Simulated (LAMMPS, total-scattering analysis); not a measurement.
**19SiO2-75P2O5-1Li2O-4Al2O3-1Cr2O3 (mol %): run and scatter**

Aim: the structure of 19SiO2-75P2O5-1Li2O-4Al2O3-1Cr2O3 (mol %) at 300 K, and the X-ray and neutron patterns it would give.

Method: classical molecular dynamics (LAMMPS) with the Morse and Coulomb pair potential with partial charges (Pedone, Malavasi, Menziani, Cormack and Segre, J. Phys. Chem. B 110, 11780 (2006)). Composition: Si 3.1, P 24.5, Li 0.3, Al 1.3, Cr 0.3, O 70.3 atom %; 603 atoms.

## The run

The step of 2 fs has to resolve the fastest vibration, that of the lightest atoms and stiffest bonds. The random start is relaxed with capped moves and melted at fixed volume, so that it is forgotten as far as a few ps allow. The hottest part of the cooling also runs at fixed volume, because an open network can foam at zero pressure; below that the barostat finds the density. Long-range Coulomb forces go by PPPM, as in the potential's fit.

in.lmp:

```
# melt and quench of 19SiO2-75P2O5-1Li2O-4Al2O3-1Cr2O3 (mol %)
units metal
atom_style charge
boundary p p p
region box block 0 20.3663 0 20.3663 0 20.3663
create_box 6 box
mass 1 28.0850   # Si
mass 2 30.9738   # P
mass 3 6.9400   # Li
mass 4 26.9815   # Al
mass 5 51.9961   # Cr
mass 6 15.9990   # O
create_atoms 1 random 19 2333 NULL overlap 1.5 maxtry 2000
create_atoms 2 random 148 2340 NULL overlap 1.5 maxtry 2000
create_atoms 3 random 2 2347 NULL overlap 1.5 maxtry 2000
create_atoms 4 random 8 2354 NULL overlap 1.5 maxtry 2000
create_atoms 5 random 2 2361 NULL overlap 1.5 maxtry 2000
create_atoms 6 random 424 2368 NULL overlap 1.5 maxtry 2000
pair_style hybrid/overlay pedone 5.5 coul/long 8.0
pair_coeff * * coul/long
pair_coeff 1 6 pedone 0.340554 2.006700 2.100000 1   # Si-O
pair_coeff 2 6 pedone 0.831326 2.585833 1.800790 1   # P-O
pair_coeff 3 6 pedone 0.001114 3.429506 2.681360 1   # Li-O
pair_coeff 4 6 pedone 0.361581 1.900442 2.164818 0.9   # Al-O
pair_coeff 5 6 pedone 0.399561 1.785079 2.340810 1   # Cr-O
pair_coeff 6 6 pedone 0.042395 1.379316 3.618701 22   # O-O
set type 1 charge 2.4
set type 2 charge 3
set type 3 charge 0.6
set type 4 charge 1.8
set type 5 charge 1.8
set type 6 charge -1.2
kspace_style pppm 1.0e-4
neigh_modify delay 0 every 1 check yes
thermo_style custom step time temp pe press density
thermo_modify norm yes
timestep 0.002
thermo 100
minimize 1e-4 1e-4 200 2000
reset_timestep 0
velocity all create 3500 2334 mom yes dist gaussian
fix lim all nve/limit 0.05
fix lan all langevin 3500 3500 0.2 2335 zero yes
thermo 500
run 1000 post no
unfix lim
unfix lan
thermo 1333
fix md all nvt temp 3500 3500 0.2
run 4000 post no
unfix md
thermo 3250
fix md all nvt temp 3500 2200 0.2
run 6500 post no
unfix md
thermo 1900
fix md all npt temp 2200 300 0.2 iso 0 0 2
run 9500 post no
unfix md
thermo 1250
fix md all npt temp 300 300 0.2 iso 0 0 2
run 2500 post no
unfix md
print "== production at 300 K"
dump d all custom 200 s0.traj id type xu yu zu
dump_modify d sort id format float %.3f
thermo 100
fix md all npt temp 300 300 0.2 iso 0 0 2
run 4000 post no
unfix md
undump d
```

```console
$ lmp -in in.lmp -log none -nocite
```

```text
[a thinned log: between the lines shown up to 5 are left out unmarked, longer gaps are marked]
LAMMPS (22 Jul 2025 - Update 4)
Created orthogonal box = (0 0 0) to (20.3663 20.3663 20.3663)
Created 19 atoms
Created 148 atoms
Created 2 atoms
Created 8 atoms
Created 2 atoms
Created 424 atoms
PPPM initialization ...
  G vector (1/distance) = 0.38861923
  grid = 24 24 24
  estimated relative force accuracy = 5.8597217e-05
   Step          Time           Temp          PotEng         Press         Density
         0   0              0             -0.196668       701578.71      2.4050159
       116   0.232          0             -21.571714     -8478.4744      2.4050159
    -0.196668001533586  -21.5695630508479  -21.5717141830206
       500   1              1856.9225     -21.557776      14294.963      2.4050159
      1333   2.666          2797.6075     -21.459965      7869.912       2.4050159
   Step          Time           Temp          PotEng         Press         Density
[... 9 lines left out ...]
     17100   34.2           1099.3708     -21.739059     -11981.191      2.4627112
   Step          Time           Temp          PotEng         Press         Density
     23500   47             309.28755     -21.847985     -3987.4136      2.5075833
Loop time of 9.16024 s on 1 MPI rank(s) for 2500 steps with 603 atoms
== production at 300 K (one thermo line in eight is kept)
   Step          Time           Temp          PotEng         Press         Density
     23500   47             309.28755     -21.847985     -3987.1939      2.5075833
     24300   48.6           299.42798     -21.849419      5081.3891      2.526236
     25100   50.2           294.15572     -21.849123      1813.6593      2.5270514
     25900   51.8           296.69371     -21.847707     -7975.2726      2.5108128
     26700   53.4           296.70521     -21.846843     -1794.4123      2.5137948
     27500   55             289.73837     -21.848523     -974.20247      2.5187522
Loop time of 14.732 s on 1 MPI rank(s) for 4000 steps with 603 atoms
```

Run time: 92 s on 1 thread of Arm Neoverse V2, with other jobs on the host, peak memory 0.1 GiB.

## Analysis

The totals are in Faber–Ziman form. Below 4 Å⁻¹ the partials are summed on the cell's own reciprocal vectors (from 0.31 Å⁻¹) and folded with a Gaussian of σ = 0.07 Å⁻¹; above it they are transforms of g(r) out to 10.0 Å, tapered over the last 40 %. X-rays take neutral-atom form factors, neutrons coherent lengths (Si 4.15071, P 5.13, Li -1.93, Al 3.449, Cr 3.635, O 5.8037 fm). Absorption by Li is ignored. G(r) = 4πrρ₀[g(r) − 1] carries the resolution of a Lorch-windowed transform up to 18 Å⁻¹. The patterns are simulated, not measured. The potential has fixed partial charges and no three-body term, so angles and changes of cation coordination with composition are its weak points, and some glasses come out too dense. It is averaged over 20 frames.

| T (K) | state | density (g/cm³) | first clear X-ray maximum (Å⁻¹) | its height (X-ray) | first clear neutron maximum (Å⁻¹) | its height (neutron) | P–O (Å) | O around P | Si–O (Å) | O on one former (%) | held | D over the elements, rough (10⁻⁹ m²/s) |
| --- | --- | --- | --- | --- | --- | --- | --- | --- | --- | --- | --- | --- |
| 300 | rigid | 2.521 | 1.83 | 1.64 | 1.79 | 1.29 | 1.54 | 4.15 | 1.63 | 29.0 | pressure | - |

neutron S(Q):

```tsv
Q (Å⁻¹)	300 K
0.8	0.21
1.1	0.39
1.4	0.79
1.7	1.26
2.0	1.05
2.3	0.57
2.6	0.47
2.9	0.98
3.2	0.86
3.5	0.84
3.8	0.88
4.1	0.86
4.4	0.91
4.7	1.00
5.0	1.24
5.3	1.46
5.6	1.39
5.9	1.12
6.2	0.92
6.5	0.81
6.8	0.75
7.1	0.74
7.4	0.76
7.7	0.90
8.0	1.10
8.3	1.19
8.6	1.18
8.9	1.12
```

At 300 K the maxima of S(Q), Q in Å⁻¹ (height), are X-ray: 1.83 (1.64), 5.13 (1.39), 8.60 (1.25), 12.91 (1.13); neutron: 1.79 (1.29), 2.95 (1.01), 5.38 (1.47), 8.44 (1.19). Its shells:

```
pair  first peak (Å)  g there  first minimum (Å)  g there                  neighbours  X-ray weight (f = Z)  neutron weight
 P–O            1.54     19.7               1.96     0.05    4.1 O per P, 1.4 P per O                  0.41            0.34
Si–O            1.63     14.0               2.08     0.11  4.1 O per Si, 0.2 Si per O                  0.05            0.03
Al–O            1.75     11.5               2.24     0.08  4.2 O per Al, 0.1 Al per O                  0.02            0.01
 O–O            2.48      4.7               3.60     0.66                         9.3                  0.32            0.55
 P–P            3.09      6.9               3.58     0.04                         2.7                  0.14            0.05
Si–P            3.15      8.0               3.64     0.13  3.4 P per Si, 0.4 Si per P                  0.03            0.01
P–Al            3.18      7.9               3.86     0.05  0.2 Al per P, 4.2 P per Al                  0.01            0.00
```

Bonded neighbours (only these pairs count: cutoffs Si–O 2.08 Å, P–O 1.96 Å, Al–O 2.24 Å): Si: 4 93 %, 5 6.6 %; P: 4 87 %, 5 11 %, 6 2.0 %; Al: 4 75 %, 5 25 %; O: 1 29 %, 2 71 %. Bridging oxygens per network former of four or fewer bonds: Si: Q3 5.6 %, Q4 94 %; P: Q1 1.4 %, Q2 16 %, Q3 53 %, Q4 30 %; Al: Q4 100 %. Oxygen by network formers bound (Si, B, P, Ge and Al count): one 29 %, two 71 %. O–Si–O peak at 104°, O–P–O peak at 110° and O–Al–O peak at 110°. These counts come from 4 frames.

**Reading.** The first P–O shell holds 4.1 O at 1.54 Å, and g falls to nearly zero behind it. The first Si–O shell holds 4.1 O at 1.63 Å. Unlike atoms are nearest: the pair functions peak at 1.54 Å (P–O) and 2.48 Å (O–O). The ratio of these peaks, 1.61 (±0.04), compares with 1.73 for a triangle, 1.63 for a tetrahedron and 1.41 for an octahedron, and P has 4.1 anions. The weights that differ most between the probes (X-ray, neutron): O–O 0.32 and 0.55, P–P 0.14 and 0.05 and P–O 0.41 and 0.34. At 2.95 Å⁻¹ neutrons show a peak (1.01) where X-rays give 0.46: term by term, w(S − 1) with f = Z as a rough X-ray weight: O–O +0.93 against +0.54, P–O -0.91 against -1.11 and P–P +0.07 against +0.19 (neutron against X-ray). The first neutron maximum, at 1.79 Å⁻¹, has Q r₁ = 2.8, far below the 7.7 of dense packing: it marks order on a period of 3.5 Å, between structural units. The quench is many orders of magnitude faster than melt spinning, so the glass is little relaxed.

[Logs are printed without paths, hosts, clocks, repeated set-up lines and the standing remarks that a program may print on its own settings, such as how far it seeks lower states.]
